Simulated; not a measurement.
Entries from a set of simulations; values are calculated unless marked as measured.

```json
{"subject": "CdS (F-43m) as a reference phase", "lattice_ang": [[0.0, 2.9122, 2.9122], [2.9122, 0.0, 2.9122], [2.9122, 2.9122, 0.0]], "atoms": [["Cd", 0.0, 1.0, 1.0], ["S", 0.75, 0.75, 0.75]], "method": "plane-wave PAW DFT, PBEsol; relaxation of a reference phase for chemical potentials; PAW set soft_1", "program": "unnamed code", "settings": "cutoff 420 eV, 8×8×8 k-mesh, smearing width 0.01 eV, PAW set soft 1", "cost": "1 run, 2 s in all on 4 threads of Arm Neoverse V1, shared host (the runs of this entry)", "results": {"formation_energy_from_cd_hcp_and_s_pnnm": "-0.639 eV/atom", "volume_per_atom_start_and_end": "25.49 and 24.70 Å³", "cell_vectors_at_the_end_lengths": "4.118, 4.118, 4.118 Å"}}
```

[Logs are printed without paths, hosts, clocks, repeated set-up lines and the standing remarks that a program may print on its own settings, such as how far it seeks lower states.]

[Hosts, paths, dates, database ids (printed as entryN), source tags and the programs' standing remarks are cut or masked in the printed files.]
